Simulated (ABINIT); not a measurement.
# MgO (Fm-3m): Bethe-Salpeter spectra with ABINIT, part 2 of 3

Aim: follow the lowest exciton of MgO (Fm-3m) as the mesh is refined.

ABINIT 10.8.3.22 (patched build); PBE and many-body steps on it, plane waves. Known limits of the many-body steps: not at the basis limit; coarse k mesh; bindings not settled in the k mesh.

So far. Step 5 (Excitons): The lowest state lies at 5.815 eV, 1.227 eV under the direct gap. Step 6 (Triplet (no exchange term)): The lowest triplet lies at 5.759 eV; without spin-orbit coupling triplets are dark, so no spectrum is read.

## 7. Beyond Tamm-Dancoff

Level of this step: Bethe-Salpeter equation on PBE with a scissors shift, plane waves, norm-conserving pseudopotentials (ABINIT).

Contents of run.abi:

```
acell 3*1.0 Angstrom
rprim 
  -0.000000000000 2.097001392700 2.097001392700
  2.097001392700 0.000000000000 2.097001392700
  2.097001392700 2.097001392700 0.000000000000
ntypat 2
znucl 12 8
natom 2
typat 1 2
xred 
  0.000000000000 0.000000000000 0.000000000000
  0.500000000000 0.500000000000 0.500000000000
pp_dirpath "pseudos"
pseudos "Mg.upf, O.upf"
ecut 38
ngkpt 4 4 4
nshiftk 1
shiftk 0 0 0
kptopt 1
chksymbreak 0
istwfk *1
occopt 1
irdwfk 1
optdriver 99
bs_calctype 1
mbpt_sciss 2.147 eV
bs_loband 6
nband 10
bs_exchange_term 1
bs_coulomb_term 11
bs_coupling 1
bs_algorithm 1
bs_freq_mesh 0 11 0.1 eV
zcut 0.15 eV
ecuteps 4
ecutwfn 19
inclvkb 2
irdscr 1
indata_prefix "in"
outdata_prefix "out"
tmpdata_prefix "tmp"
```

Launch:

```bash
$ abinit run.abi > log
```

Numbers of over 12 decimals in the logs are rounded to 6 here.

Output:

```text
.Version 10.8.3.22 of ABINIT. v10.8.2 released Aug 2026.

 Symmetries : space group Fm -3 m (#225); Bravais cF (face-center cubic)
[... echo of the input left out ...]
== DATASET  1 ==================================================================
-   mpi_nproc: 1, omp_nthreads: -1 (-1 if OMP is not activated)

--- !DatasetInfo
iteration_state: {dtset: 1, }
dimensions: {natom: 2, nkpt: 8, mband: 10, nsppol: 1, nspinor: 1, nspden: 1, mpw: 531, }
cutoff_energies: {ecut:  19.0, pawecutdg:  -1.0, }
electrons: {nelect:   1.60000000E+01, charge:   0.00000000E+00, occopt:   1.00000000E+00, tsmear:   1.00000000E-02, }

 Exciton: Calculation of dielectric properties by solving the Bethe-Salpeter equation
 in frequency domain and reciprocal space on a transitions basis set.
 Based on a program developed by L. Reining, V. Olevano, F. Sottile,
 S. Albrecht, and G. Onida. Incorporated in ABINIT by M. Giantomassi.

.Using double precision arithmetic ; gwpc =  8

[... cell and pseudopotentials left out ...]
--------------------------------------------------------------------------------

 ==== K-mesh for the wavefunctions ====
 Number of points in the irreducible wedge :     8
[... list of points left out ...]
 Together with 48 symmetry operations and time-reversal symmetry
 yields    64 points in the full Brillouin Zone.

 ==== Q-mesh for the screening function ====
 Number of points in the irreducible wedge :     8
[... list of points left out ...]
 Together with 48 symmetry operations and time-reversal symmetry
 yields    64 points in the full Brillouin Zone.

 vcoul_init : cutoff-mode = AUXILIARY_FUNCTION
 q-points for optical limit:   1
     1)      0.000010    0.000020    0.000030
 setmesh: FFT mesh size selected  =    15x   15x   15
[...]
q = (  0.728261  0.000000  0.000000) [r.l.u.]
 q = (  0.000000  0.728261  0.000000) [r.l.u.]
 q = (  0.000000  0.000000  0.728261) [r.l.u.]
 q = (  0.000000  0.630693  0.630693) [r.l.u.]
 q = (  0.630693  0.000000  0.630693) [r.l.u.]
 q = (  0.630693  0.630693  0.000000) [r.l.u.]
 Number of electrons calculated from density =   15.9471; Expected =   16.0000
 average of density, n =  0.128132
 r_s =    1.2305
 omega_plasma =   34.5291 [eV]

. Writing resonant excitonic Hamiltonian on file out_BSR; file size=   0.00 [Gb].
. Writing coupling excitonic Hamiltonian on file out_BSC; file size=   0.00 [Gb].
. Direct diagonalization of the full excitonic Hamiltonian, Matrix size= 768
. Using LAPACK sequential version to solve FHv = ev with H positive definite.
 First excitonic eigenvalue:    5.81 [eV].
 Last  excitonic eigenvalue:   19.45 [eV].

 GW  direct gap       7.04  0.00 [eV]
 EXC direct gap       5.81  0.00 [eV]
 EXC binding energy   1.23  0.00 [eV]

 Excitonic eigenvalues up to the GW energy gap [eV]
385 (  5.81  0.00)
386 (  5.82  0.00)
387 (  5.82  0.00)

 Macroscopic dielectric function:
 omega [eV] <KS_RPA_nlf>  <GW_RPA_nlf>  <BSE>
   0.0000   2.7536   0.0000   2.4134   0.0000   2.7536   0.0000
   0.1000   2.7538   0.0008   2.4135   0.0004   2.7538   0.0007
   0.2000   2.7546   0.0016   2.4138   0.0007   2.7546   0.0015
[...]
0.8000   2.7703   0.0064   2.4210   0.0029   2.7696   0.0061
   0.9000   2.7749   0.0073   2.4231   0.0033   2.7740   0.0069

 Writing KS-RPA macroscopic dielectric function without local fields to file: out_RPA_NLF_MDF
 Writing GW-RPA macroscopic dielectric function without local fields to file: out_GW_NLF_MDF
 Writing EXC Macroscopic dielectric function to file: out_EXC_MDF

== END DATASET(S) ==============================================================
================================================================================

 -outvars: echo values of variables after computation  --------
           etotal      0.0000000000E+00
            nband          10
             nkpt           8
          spgroup         225
 [... the other variables as echoed above ...]

 Calculation completed.
```

Numbers from this step:

| Quantity | Value |
| --- | --- |
| direct gap of the transition levels | 7.042 eV |
| transitions in the window | 384 |
| lowest state | 5.81 eV |
| binding of the lowest state below the direct gap | 1.232 eV |
| Coulomb term of one mesh cell | 1.219 eV |

The binding is 1.0 times the screened Coulomb term of one mesh cell (1.22 eV), so it is not shown settled.

The lowest state lies at 5.810 eV, 1.232 eV under the direct gap.

The ε₂ has structure finer than the step of the table below, so its rows give means over 0.5 eV, whole bins alone (the curve runs from 0 to 10.9 eV). Peaks (eV: height): BSE 5.80: 6.65, 8.20: 15.0, 9.60: 5.66; no electron-hole interaction 7.00: 3.52, 9.70: 8.62, 10.80: 5.27; Kohn-Sham, no shift 4.90: 3.79, 7.60: 8.69, 8.70: 5.33, 10.80: 12.3.

Mean over the three Cartesian directions of q; broadening 0.15 eV; transition window only. Limits: finite bands, cutoff and mesh; coarse k mesh; exciton not shown settled in the k mesh. The ε₂ by photon energy; means over each step:

```csv
photon energy (eV),BSE,no electron-hole interaction,"Kohn-Sham, no shift"
0.5,0.00378,0.00180,0.00393
1.0,0.00777,0.00366,0.00815
1.5,0.0123,0.00564,0.0130
2.0,0.0176,0.00784,0.0192
2.5,0.0245,0.0104,0.0277
3.0,0.0338,0.0134,0.0412
3.5,0.0479,0.0172,0.0674
4.0,0.0720,0.0222,0.142
4.5,0.123,0.0292,0.736
5.0,0.289,0.0403,2.17
5.5,1.95,0.0608,0.343
6.0,3.27,0.112,0.197
6.5,0.506,0.379,0.271
7.0,0.399,2.29,0.792
7.5,0.912,0.572,5.23
8.0,7.28,0.207,1.81
8.5,4.48,0.233,2.98
9.0,1.05,0.516,3.41
9.5,3.48,3.80,0.925
10.0,1.64,3.28,2.22
10.5,0.973,1.93,6.23
```

## 8. RPA with local fields (no direct term)

run.abi, as its differences from that of step 7:

```diff
@@ -29,6 +29,6 @@
 bs_exchange_term 1
-bs_coulomb_term 11
-bs_coupling 1
-bs_algorithm 1
-bs_freq_mesh 0 11 0.1 eV
+bs_coulomb_term 0
+bs_coupling 0
+bs_algorithm 2
+bs_freq_mesh 0 13 0.1 eV
 zcut 0.15 eV
@@ -38,2 +38,4 @@
 irdscr 1
+bs_haydock_niter 300
+bs_haydock_tol -0.02 0
 indata_prefix "in"
```

Launch:

```bash
$ abinit run.abi > log
```

Output:

```text
.Version 10.8.3.22 of ABINIT. v10.8.2 released Aug 2026.

 Symmetries : space group Fm -3 m (#225); Bravais cF (face-center cubic)
[... echo of the input left out ...]
== DATASET  1 ==================================================================
-   mpi_nproc: 1, omp_nthreads: -1 (-1 if OMP is not activated)

--- !DatasetInfo
iteration_state: {dtset: 1, }
dimensions: {natom: 2, nkpt: 8, mband: 10, nsppol: 1, nspinor: 1, nspden: 1, mpw: 531, }
cutoff_energies: {ecut:  19.0, pawecutdg:  -1.0, }
[...]
0.1000   2.7538   0.0008   2.4135   0.0004   2.3879   0.0003
   0.2000   2.7546   0.0016   2.4138   0.0007   2.3882   0.0007
[...]
0.8000   2.7703   0.0064   2.4210   0.0029   2.3951   0.0028
   0.9000   2.7749   0.0073   2.4231   0.0033   2.3970   0.0031

== END DATASET(S) ==============================================================
================================================================================

 -outvars: echo values of variables after computation  --------
           etotal      0.0000000000E+00
            nband          10
             nkpt           8
          spgroup         225
 [... the other variables as echoed above ...]

 Calculation completed.
```

Numbers from this step:

```
direct gap of the transition levels : 7.042 eV
transitions in the window           : 384
```

## 9. Model screening

run.abi, as its differences from that of step 8:

```diff
@@ -29,3 +29,3 @@
 bs_exchange_term 1
-bs_coulomb_term 0
+bs_coulomb_term 21
 bs_coupling 0
@@ -37,3 +37,4 @@
 inclvkb 2
-irdscr 1
+mdf_epsinf 3.17
+irdden 1
 bs_haydock_niter 300
```

Launch:

```bash
$ abinit run.abi > log
```

Output:

```text
.Version 10.8.3.22 of ABINIT. v10.8.2 released Aug 2026.

 Symmetries : space group Fm -3 m (#225); Bravais cF (face-center cubic)
[... echo of the input left out ...]
== DATASET  1 ==================================================================
-   mpi_nproc: 1, omp_nthreads: -1 (-1 if OMP is not activated)

--- !DatasetInfo
iteration_state: {dtset: 1, }
dimensions: {natom: 2, nkpt: 8, mband: 10, nsppol: 1, nspinor: 1, nspden: 1, mpw: 531, }
cutoff_energies: {ecut:  19.0, pawecutdg:  -1.0, }
[...]
0.1000   2.7538   0.0008   2.4135   0.0004   2.7537   0.0007
   0.2000   2.7546   0.0016   2.4138   0.0007   2.7544   0.0015
[...]
0.8000   2.7703   0.0064   2.4210   0.0029   2.7693   0.0060
   0.9000   2.7749   0.0073   2.4231   0.0033   2.7735   0.0068

== END DATASET(S) ==============================================================
================================================================================

 -outvars: echo values of variables after computation  --------
           etotal      0.0000000000E+00
            nband          10
             nkpt           8
          spgroup         225
 [... the other variables as echoed above ...]

 Calculation completed.
```

Numbers from this step:

```
direct gap of the transition levels : 7.042 eV
transitions in the window           : 384
Coulomb term of one mesh cell       : 1.219 eV
```

The ε₂ has structure finer than the step of the table below, so its rows give means over 0.5 eV, whole bins alone (the curve runs from 0 to 13 eV). Peaks (eV: height): BSE 5.80: 6.49, 8.20: 14.9, 9.60: 5.72, 11.10: 7.36; no electron-hole interaction 7.00: 3.52, 9.70: 8.62, 10.80: 5.27; Kohn-Sham, no shift 4.90: 3.79, 7.60: 8.69, 8.70: 5.33, 10.80: 12.3, 12.00: 3.95.

Mean over the three Cartesian directions of q; broadening 0.15 eV; transition window only. Limits: finite bands, cutoff and mesh; coarse k mesh; exciton not shown settled in the k mesh. The ε₂ by photon energy; means over each step:

```csv
photon energy (eV),BSE,no electron-hole interaction,"Kohn-Sham, no shift"
0.5,0.00373,0.00180,0.00393
1.0,0.00767,0.00366,0.00815
1.5,0.0121,0.00564,0.0130
2.0,0.0174,0.00784,0.0192
2.5,0.0241,0.0104,0.0277
3.0,0.0333,0.0134,0.0412
3.5,0.0471,0.0172,0.0674
4.0,0.0707,0.0222,0.142
4.5,0.121,0.0292,0.736
5.0,0.284,0.0403,2.17
5.5,1.92,0.0608,0.343
6.0,3.16,0.112,0.197
6.5,0.490,0.379,0.271
7.0,0.386,2.29,0.792
7.5,0.863,0.572,5.23
8.0,6.87,0.207,1.81
8.5,4.72,0.233,2.98
9.0,1.09,0.516,3.41
9.5,3.58,3.80,0.925
10.0,1.61,3.28,2.22
10.5,0.902,1.93,6.23
11.0,4.47,4.23,7.32
11.5,5.76,1.25,2.70
12.0,3.11,1.33,2.98
12.5,1.48,4.90,1.11
```

## 10. Empty states on the mesh, 6×6×6 mesh, 22 bands

This step: DFT, PBE, plane waves, norm-conserving pseudopotentials.

Contents of run.abi:

```
acell 3*1.0 Angstrom
rprim 
  -0.000000000000 2.097001392700 2.097001392700
  2.097001392700 0.000000000000 2.097001392700
  2.097001392700 2.097001392700 0.000000000000
ntypat 2
znucl 12 8
natom 2
typat 1 2
xred 
  0.000000000000 0.000000000000 0.000000000000
  0.500000000000 0.500000000000 0.500000000000
pp_dirpath "pseudos"
pseudos "Mg.upf, O.upf"
ecut 38
ngkpt 6 6 6
nshiftk 1
shiftk 0.11 0.21 0.31
kptopt 3
chksymbreak 0
iscf -2
irdden 1
istwfk *1
nband 22
nbdbuf 4
tolwfr 1e-09
nstep 60
prtvol 0
indata_prefix "in"
outdata_prefix "out"
tmpdata_prefix "tmp"
```

Launch:

```bash
$ abinit run.abi > log
```

Output:

```text
.Version 10.8.3.22 of ABINIT. v10.8.2 released Aug 2026.

 Symmetries : space group Fm -3 m (#225); Bravais cF (face-center cubic)
[... echo of the input left out ...]
== DATASET  1 ==================================================================
-   mpi_nproc: 1, omp_nthreads: -1 (-1 if OMP is not activated)

--- !DatasetInfo
iteration_state: {dtset: 1, }
dimensions: {natom: 2, nkpt: 216, mband: 22, nsppol: 1, nspinor: 1, nspden: 1, mpw: 1404, }
cutoff_energies: {ecut:  38.0, pawecutdg:  -1.0, }
[...]
-2.47970   -1.25787   -1.25784   -1.25783   -0.45531    0.17305    0.17702    0.17741
   0.36285    0.75414    0.76907    0.76908    0.92367    0.96780    0.98058    1.08386
   1.08463    1.09596    1.58172    1.59667    1.59854    1.64507
 prteigrs : prtvol=0 or 1, do not print more k-points.

== END DATASET(S) ==============================================================
================================================================================

 -outvars: echo values of variables after computation  --------
            nband          22
             nkpt         216
          spgroup         225
 [... the other variables as echoed above ...]

 Calculation completed.
```

Numbers from this step:

| Quantity | Value |
| --- | --- |
| gap | 5.046 eV |
| k of the valence top | 0.0183, 0.035, 0.0517 |
| k of the conduction bottom | 0.0183, 0.035, 0.0517 |
| least direct gap | 5.046 eV |
| k points computed | 216 |
| lowest point of the top converged band, above the valence top | 25.00 eV |

On this mesh the gap is 5.046 eV.

## 11. Denser, shifted k mesh (6×6×6)

This step: Bethe-Salpeter equation on PBE with a scissors shift, plane waves, norm-conserving pseudopotentials.

run.abi, as its differences from that of step 10:

```diff
@@ -20,10 +20,23 @@
 chksymbreak 0
-iscf -2
+istwfk *1
+occopt 1
+irdwfk 1
+optdriver 99
+bs_calctype 1
+mbpt_sciss 2.147 eV
+bs_loband 6
+nband 10
+bs_exchange_term 1
+bs_coulomb_term 21
+bs_coupling 0
+bs_algorithm 2
+bs_freq_mesh 0 13 0.1 eV
+zcut 0.15 eV
+ecuteps 3
+ecutwfn 19
+inclvkb 2
+mdf_epsinf 3.17
 irdden 1
-istwfk *1
-nband 22
-nbdbuf 4
-tolwfr 1e-09
-nstep 60
-prtvol 0
+bs_haydock_niter 300
+bs_haydock_tol -0.02 0
 indata_prefix "in"
```

Launch:

```bash
$ abinit run.abi > log
```

Output:

```text
.Version 10.8.3.22 of ABINIT. v10.8.2 released Aug 2026.

 Symmetries : space group Fm -3 m (#225); Bravais cF (face-center cubic)
[... echo of the input left out ...]
== DATASET  1 ==================================================================
-   mpi_nproc: 1, omp_nthreads: -1 (-1 if OMP is not activated)

--- !DatasetInfo
iteration_state: {dtset: 1, }
dimensions: {natom: 2, nkpt: 216, mband: 10, nsppol: 1, nspinor: 1, nspden: 1, mpw: 531, }
cutoff_energies: {ecut:  19.0, pawecutdg:  -1.0, }
[...]
0.1000   2.5789   0.0006   2.2911   0.0003   2.6464   0.0006
   0.2000   2.5795   0.0011   2.2914   0.0006   2.6471   0.0013
[...]
0.8000   2.5910   0.0046   2.2972   0.0023   2.6597   0.0051
   0.9000   2.5943   0.0053   2.2988   0.0026   2.6633   0.0058

== END DATASET(S) ==============================================================
================================================================================

 -outvars: echo values of variables after computation  --------
           etotal      0.0000000000E+00
            nband          10
             nkpt         216
          spgroup         225
 [... the other variables as echoed above ...]

 Calculation completed.
```

Numbers from this step:

```
direct gap of the transition levels : 7.193 eV
transitions in the window           : 1296
Coulomb term of one mesh cell       : 0.8125 eV
```

The ε₂ has structure finer than the step of the table below, so its rows give means over 0.5 eV, whole bins alone (the curve runs from 0 to 13 eV). Peaks (eV: height): BSE 6.30: 3.41, 7.30: 5.19, 9.30: 4.53, 11.90: 5.42; no electron-hole interaction 7.20: 0.944, 9.10: 1.57, 10.70: 3.67, 12.10: 3.73; Kohn-Sham, no shift 8.50: 3.65, 11.20: 5.80, 12.30: 3.66.

Mean over the three Cartesian directions of q; broadening 0.15 eV; transition window only. Limits: finite bands, cutoff and mesh; exciton not shown settled in the k mesh. Table of ε₂ by photon energy; means over each step:

```csv
photon energy (eV),BSE,no electron-hole interaction,"Kohn-Sham, no shift"
0.5,0.00317,0.00143,0.00288
1.0,0.00648,0.00290,0.00590
1.5,0.0101,0.00448,0.00925
2.0,0.0143,0.00617,0.0132
2.5,0.0194,0.00807,0.0181
3.0,0.0259,0.0102,0.0247
3.5,0.0346,0.0128,0.0349
4.0,0.0474,0.0160,0.0547
4.5,0.0680,0.0201,0.125
5.0,0.108,0.0258,0.626
5.5,0.215,0.0343,0.346
6.0,1.06,0.0497,0.835
6.5,2.25,0.0925,1.32
7.0,2.40,0.464,1.44
7.5,3.86,0.472,1.08
8.0,2.79,0.630,1.73
8.5,2.14,1.21,3.17
9.0,4.05,1.49,2.71
9.5,3.94,1.12,3.19
10.0,2.19,1.46,3.48
10.5,2.27,2.79,3.10
11.0,2.40,2.91,4.57
11.5,2.87,2.98,4.52
12.0,4.33,3.50,3.04
12.5,2.65,3.16,3.38
```

## 12. Empty states on the mesh, 8×8×8 mesh, 22 bands

This step: DFT, PBE, plane waves, norm-conserving pseudopotentials.

Contents of run.abi:

```
acell 3*1.0 Angstrom
rprim 
  -0.000000000000 2.097001392700 2.097001392700
  2.097001392700 0.000000000000 2.097001392700
  2.097001392700 2.097001392700 0.000000000000
ntypat 2
znucl 12 8
natom 2
typat 1 2
xred 
  0.000000000000 0.000000000000 0.000000000000
  0.500000000000 0.500000000000 0.500000000000
pp_dirpath "pseudos"
pseudos "Mg.upf, O.upf"
ecut 38
ngkpt 8 8 8
nshiftk 1
shiftk 0.11 0.21 0.31
kptopt 3
chksymbreak 0
iscf -2
irdden 1
istwfk *1
nband 22
nbdbuf 4
tolwfr 1e-09
nstep 60
prtvol 0
indata_prefix "in"
outdata_prefix "out"
tmpdata_prefix "tmp"
```

Launch:

```bash
$ abinit run.abi > log
```

Output:

```text
.Version 10.8.3.22 of ABINIT. v10.8.2 released Aug 2026.

 Symmetries : space group Fm -3 m (#225); Bravais cF (face-center cubic)
[... echo of the input left out ...]
== DATASET  1 ==================================================================
-   mpi_nproc: 1, omp_nthreads: -1 (-1 if OMP is not activated)

--- !DatasetInfo
iteration_state: {dtset: 1, }
dimensions: {natom: 2, nkpt: 512, mband: 22, nsppol: 1, nspinor: 1, nspden: 1, mpw: 1406, }
cutoff_energies: {ecut:  38.0, pawecutdg:  -1.0, }
[...]
-2.47970   -1.25785   -1.25784   -1.25783   -0.45567    0.17513    0.17741    0.17762
   0.36067    0.75949    0.76826    0.76827    0.91673    0.97347    0.98110    1.08266
   1.08312    1.08993    1.58785    1.59771    1.59877    1.63871
 prteigrs : prtvol=0 or 1, do not print more k-points.

== END DATASET(S) ==============================================================
================================================================================

 -outvars: echo values of variables after computation  --------
            nband          22
             nkpt         512
          spgroup         225
 [... the other variables as echoed above ...]

 Calculation completed.
```

Numbers from this step:

| Item | Value |
| --- | --- |
| gap | 4.981 eV |
| k of the valence top | 0.0138, 0.0263, 0.0388 |
| k of the conduction bottom | 0.0138, 0.0263, 0.0388 |
| least direct gap | 4.981 eV |
| k points computed | 512 |
| lowest point of the top converged band, above the valence top | 24.83 eV |

On this mesh the gap is 4.981 eV.

(Part 2 of 3 ends here.)

[Paths, hosts, dates, memory and timing lines, banners, echoed tables and standing remarks are left out of the program output.]

[Logs are printed without paths, hosts, clocks, repeated set-up lines and the standing remarks that a program may print on its own settings, such as how far it seeks lower states.]

[Runs of the session that timed out or met a known fault of the program may be left out.]

[Hosts, paths, dates, database ids (printed as entryN), source tags and the programs' standing remarks are cut or masked in the printed files.]

[G0W0 gaps are taken among the corrected bands and points alone; a level outside them can change the order at an edge.]

[Where the unnamed code stands beside ABINIT at settings called matched, ABINIT's density can come from a denser mesh and the files from another edition; pairs whose starting gaps differed by over 0.03 eV were left out, so agreement reads better than it is.]
